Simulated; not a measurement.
# Charge state +1 of Mg_i (void) in ZnO (P6_3mc), part 2 of 2

How does the lattice of ZnO (P6_3mc) respond to Mg_i (void) at charge +1, and which states lie at the filling edge? The model is a cell of 72 host atoms with 1 Mg put in.

Plane-wave PAW DFT, r2SCAN; relaxation and single points of a defect supercell at fixed charge in a uniform background.

So far: Set-up; Relaxation, r2SCAN.

## (3) Single point on the relaxed structure

Level of this step: plane-wave PAW DFT, r2SCAN; single point of a charged defect supercell on the structure relaxed with r2SCAN; PAW set soft_1.

The relaxed structure is kept and the sampling changed to a 2×2×2 shifted mesh. This run also reports how far each state near the gap is spread, and the spin density at the nuclei.

The sampling is now a 2×2×2 shifted mesh.

The input, qp1_M1.point/input.yaml:

```yaml
crystal:
  checkpoint: "../qp1_M1.relax.run"
  host: checkpoint
total_charge: 1
basis:
  ecutwfc: 500
  xc_grid: 2
hamiltonian:
  xc: r2scan
  pseudopotentials: { kind: paw, paw: { folder: soft_1 } }
kpoints:
  mp_grid: { grid: [2, 2, 2], shift: [0.5, 0.5, 0.5] }
magnetization:
  spin_polarized: true
  initial_magnetization: 1
  spin_locking: { lock_magnetization: hard }
scf:
  occupations: { method: fermi_dirac, width: 0.01 }
  max_iter: 80
output:
  forces: true
  eigenvalues: true
  charged_corrections:
    epsilon: [5.3, 5.3, 5.34]
    static_epsilon: [10.07, 10.07, 10.93]
    defect_position: [0.666667, 0.666667, 0.095078]
  eigenstates: { localisation: true }
  populations: true
  efg: {}
checkpoint:
  read: "../qp1_M1.relax.run"
  write: "../qp1_M1.point.run"
  compress: false
  write_wavefunctions: false
  write_every: 100000
```

On the command line:

```sh
$ dft run input.yaml --threads 4 --pin off --max-ram 15073MiB --backend cpu --events-out ev --progress --plain --runs-dir out
```

Numbers of over 12 decimals in the logs are rounded to 6 here.

The log of the run:

```text
[...]
crystal.checkpoint: the structure is that of <dir>, a `relax` run, at its step 6: its result, under r2scan at a charge of 1 e; 73 atoms read, 0 with a starting moment; crystal.structure_sha256 for this input is
[...]
Crystal: 73 atoms, lattice volume = 850.248 Å³
Basis set: ecut = 500 eV, 21561 PW (Γ), exchange–correlation on 144×144×160 points (8 copies of the dense FFT grid, shifted against one another)
Bands: 402, of which v1, the nominal top of the filled ones, is band 329 counted from 1 (328 counted from 0)
Symmetry: 1 space group operations
[...]
k-points: 4 of 8 (time reversal used)
[...]
Stability of the state it starts from, as read at its close in the collinear treatment: not read, because the mixer in use, unlike msr1, does not test its closes by its own steps (another_mixer); its run was given moments
Starting moments: Σ|m| = 1 μB on 73 of 73 sites; this step starts from the density that it was given
[...]
SCF iter   9: F=-142152.161792 eV  HF=-142152.161792 eV  |F-HF|=5.97e-9  |Δ(HF+E_count)|=   1.80e-8  Δρ=1.38e-6 (↑1.37e-6 ↓1.38e-6)  dr2=3.89e-8  dr2_τ=4.96e-10  dr2_m=3.77e-10  M=1.000 μB ∫|m|=1.021 μB  ethr=1.37e-11  ⟨swp⟩=2.5  Hψ=5880  notcnv=0
SCF 1 converged in 9 iterations: F = -142152.161792 eV  dr2 = 3.89e-8
[...]
this state was not tested for a lower state beside it, because the mixer in use, unlike msr1, does not test its closes by its own steps (another_mixer; see scf.mixing.algorithm and scf.lower_state_search)
SCF converged after 9 iterations
Magnetization: 1.0000 μB (329.0000 up, 328.0000 down)
Absolute magnetization: 1.0365 μB (∫|ρ↑−ρ↓|, with the PAW one-centre terms)
[...]
Per-site moments (μB) at R_I (Å): [(0.00192096, 0.811066), (0.00184788, 0.805378), (0.0099305, 0.809622), [... 70 left out ...]
Free energy (F): -142152.161792 eV
[...]
Internal energy: -142152.161792 eV  (E = F + TS)
E sigma→0 (E₀):  -142152.161792 eV
Fermi energy:    9.349164 (↑ 9.999980, ↓ 8.081889) eV
[...]
--- Forces (eV/Å), atoms counted from 1 ---
  atom   1  Zn    -0.01152459     0.00399293     0.00553797
  atom   2  Zn     0.01324259    -0.01229254     0.00639447
  [... 31 atoms left out ...]
  atom  34  Zn    -0.00290123    -0.00659230    -0.00666110
  [... 1 atom left out ...]
  atom  36  O      0.00622658    -0.01311502    -0.01151590
  [... 2 atoms left out ...]
  atom  39  O     -0.01608359    -0.01238266    -0.00007230
  [... 7 atoms left out ...]
  atom  47  O      0.00315734     0.00003532     0.01537814
  [... 10 atoms left out ...]
  atom  58  Zn     0.02124651    -0.01831390    -0.01086872
  [... 1 atom left out ...]
  atom  60  O      0.00319479    -0.00224125    -0.01286199
  [... 5 atoms left out ...]
  atom  66  Zn     0.00171837     0.00858184     0.00108741
  [... 1 atom left out ...]
  atom  68  O      0.01311331     0.00382706    -0.01826860
  [... 2 atoms left out ...]
  atom  71  O     -0.00132152     0.01674305     0.00019708
  [... 1 atom left out ...]
  atom  73  Mg    -0.00602966     0.01153261    -0.00787846
  max |Σ_I F_I| component: 1.31e-2 eV/Å
--- PAW observables at the nuclei: V_zz in 10²¹ V/m², potentials from the cell's mean, atoms counted from 1 ---
  [... 66 lines on atoms farther from the defect left out ...]
  atom  34  Zn V_zz =    -9.330267   η = 0.4380   by run symmetry: allowed
            electrostatic potential = -3945.227821 V   contact ρ = 169871.551573 e/Å³   contact ρ_s (e/Å³): all electrons +0.946546, valence +0.950005
  [... 2 lines on atoms farther from the defect left out ...]
  atom  36  O  V_zz =    +1.021444   η = 0.0894   by run symmetry: allowed
[...]
atom  39  O  V_zz =    +2.468196   η = 0.9331   by run symmetry: allowed
[...]
atom  47  O  V_zz =    +2.381825   η = 0.9730   by run symmetry: allowed
[...]
atom  58  Zn V_zz =    -9.264034   η = 0.4405   by run symmetry: allowed
[...]
atom  60  O  V_zz =    +1.112777   η = 0.1149   by run symmetry: allowed
[...]
atom  66  Zn V_zz =    -9.319425   η = 0.4470   by run symmetry: allowed
[...]
atom  68  O  V_zz =    +1.027417   η = 0.0880   by run symmetry: allowed
[...]
atom  71  O  V_zz =    +2.475143   η = 0.9284   by run symmetry: allowed
[...]
atom  73  Mg V_zz =    +0.777960   η = 0.0435   by run symmetry: allowed
[...]
F Makov-Payne    = n/a  (the rows are of the electrons' constant alone; dft place-levels tells what screens the charge)
[...]
--- Band table (eV; the first three rows and the last of 8) ---
[...]
[... further k-points left out ...]
--- Löwdin populations: 73 sites ---
  site symbol       q [e]    m [muB]
     0     Zn     10.5284     0.0143
     1     Zn     10.5268     0.0163
  [... 31 atoms left out ...]
    33     Zn     10.5652     0.0201
  [... 1 atom left out ...]
    35      O      7.3307     0.0108
  [... 2 atoms left out ...]
    38      O      7.3192     0.0115
  [... 7 atoms left out ...]
    46      O      7.3187     0.0116
  [... 10 atoms left out ...]
    57     Zn     10.5648     0.0202
  [... 1 atom left out ...]
    59      O      7.3306     0.0107
  [... 5 atoms left out ...]
    65     Zn     10.5652     0.0201
  [... 1 atom left out ...]
    67      O      7.3306     0.0108
  [... 2 atoms left out ...]
    70      O      7.3190     0.0115
  [... 1 atom left out ...]
    72     Mg      8.4485     0.0131
  spilling = 0.009155 (of n_electrons = 657.000000)
```

Run time: 6.4 min. Hardware: 4 threads of Arm Neoverse V2, shared host; peak memory 8.4 GiB.

Under r2SCAN at a 2×2×2 shifted mesh the largest force component on this structure is 0.03 eV/Å.

States next to the filling edge at the first k-point, on the run's own zero (eigenstates.tsv). The participation number counts the atoms that a state is spread over, of 73; bands count from 0.

```csv
spin,band,energy (eV),occupation,participation,largest share on,share
down,322,6.648,1.00,50.3,O19,0.04
down,323,6.716,1.00,49.6,O16,0.05
down,324,6.732,1.00,50.6,O27,0.05
down,325,6.750,1.00,47.9,O48,0.05
down,326,6.866,1.00,50.9,O3,0.04
down,327,6.964,1.00,45.1,O8,0.05
down,328,9.666,0.00,71.2,Zn58,0.02
down,329,10.517,0.00,57.8,Zn66,0.03
down,330,10.552,0.00,59.0,Zn57,0.03
down,331,10.822,0.00,70.4,O43,0.02
down,332,11.429,0.00,57.3,O40,0.02
up,323,6.699,1.00,49.7,O16,0.05
up,324,6.715,1.00,50.5,O27,0.05
up,325,6.732,1.00,48.0,O48,0.05
up,326,6.848,1.00,50.9,O3,0.04
up,327,6.948,1.00,45.0,O8,0.05
up,328,9.623,1.00,71.1,Zn58,0.02
up,329,10.473,0.00,57.7,Zn66,0.03
up,330,10.510,0.00,58.9,Zn57,0.03
up,331,10.781,0.00,70.3,O43,0.02
up,332,11.387,0.00,57.2,O40,0.02
up,333,11.431,0.00,59.5,O59,0.03
```

Löwdin populations of the atoms near the centre, and their excess over far atoms of the same element, which can also hold differences between inequivalent host sites (the log counts sites from 0):

```csv
atom,distance from the centre (Å),electrons,excess
Mg73,0.06,8.448,-
O68,1.98,7.331,0.019
O36,1.99,7.331,0.019
O60,1.99,7.331,0.019
O39,2.30,7.319,0.007
O71,2.30,7.319,0.007
O47,2.30,7.319,0.007
Zn66,2.45,10.565,0.039
```

The atoms' spheres hold 0.44 of the 1 μB, none over 0.02 μB.

Isotropic hyperfine couplings from the contact spin densities (Fermi contact term with core polarisation, no dipolar part), the largest:

```csv
atom,isotope,distance from the centre (Å),contact spin density (e/Å³),A (MHz)
O47,17O,2.30,0.538,-48.4
O71,17O,2.30,0.528,-47.5
O39,17O,2.30,0.528,-47.4
O60,17O,1.99,0.519,-46.6
O36,17O,1.99,0.506,-45.4
O68,17O,1.98,0.504,-45.3
O12,17O,5.04,0.482,-43.3
O52,17O,5.04,0.482,-43.3
O63,17O,4.27,0.476,-42.8
O4,17O,5.04,0.476,-42.7
```

From the caveats of place-levels on the r2SCAN run of this state at a 2×2×2 shifted mesh, each cut to its opening words:

- charge +1 (1 μB): it parts from the run at its places by a charge that spreads by about 3.7 Å along one vector (1.5 Å or more is wide), by its potential at epsilon [5.3, 5.3, [...]
- charge +1 (1 μB): a band-filling correction moves a carrier to the host's band edge, which changes its energy by -0.451 eV
- charge +1 (1 μB): its alignment with the host at atomic sites is doubtful: the mean over the far sites moves by -0.0643 eV from their farther parts to their nearer, more than [...]
- charge +1 (1 μB): its displacements don't fall off away from the defect: farther atoms stand 0.058 Å off the host's places
- charge +1 (1 μB): its moments are held at its close (magnetization.spin_locking), by a field of 0.274 eV a Bohr magneton, and its energy and levels are of the state that this [...]
- charge +1 (1 μB): flagged: stability check not made

## (4) Summary of results

```json
{
  "charge": "+1",
  "total moment": "1.00 μB, locked in the input",
  "energy gained in the first finished relaxation of this state as set up": "4.18 eV, from the start as set up",
  "largest displacement from the places given at the start": "0.34 Å",
  "neighbours of Mg73": "O 2.01, O 2.01, O 2.02, O 2.25, O 2.26, O 2.26 Å",
  "states at the filling edge": "highest filled above lowest empty"
}
```

What this shows: At charge +1 the cell relaxes by 4.18 eV from its start (a figure that depends in part on that start) in its first finished relaxation; after the last one (r2SCAN) atoms stand up to 0.34 Å from the places given at the start. place-levels (r2SCAN) holds charge +1 at 1 μB, and puts (+2/+1) at 1.26 eV (with band filling) and (+1/0) at 1.26 eV (with band filling) above the valence top, with a gap of 1.23 eV. The energy fell by 4.182 eV from the randomly displaced start; against the sites as typed, Zn34 ends farthest off, by 0.34 Å, once the mean shift is taken out. Against a neutral run at the same places, place-levels reads the difference in charge as wide (3.65 Å where it is widest against the cell, wide from 1.46 Å); the carrier so read can be that of either run. Under r2SCAN at a 2×2×2 shifted mesh, the highest filled level lies above the lowest empty one, over k-points or spin channels, under a smearing of 0.01 eV. Under r2SCAN at a 2×2×2 shifted mesh, the place-levels run that reads this state adds a band-filling term of -0.45 eV, which it does where it finds carriers beyond a band edge of the host. Under r2SCAN the spin or a carrier reads as spread out; as far as it is, those hyperfine couplings shrink as the cell grows and aren't those of a centre alone. What this leaves open: r2SCAN makes the gap too small and tends to spread out bound carriers.

[Logs are printed without paths, hosts, clocks, repeated set-up lines and the standing remarks that a program may print on its own settings, such as how far it seeks lower states.]

[Hosts, paths, dates, database ids (printed as entryN), source tags and the programs' standing remarks are cut or masked in the printed files.]

[A defect's name tells the site on which it was built; relaxed atoms can leave that site.]

[For some hosts the program warned that the k-mesh of the response run may be too coarse for force constants and the static dielectric constant; such warnings are not shown here.]
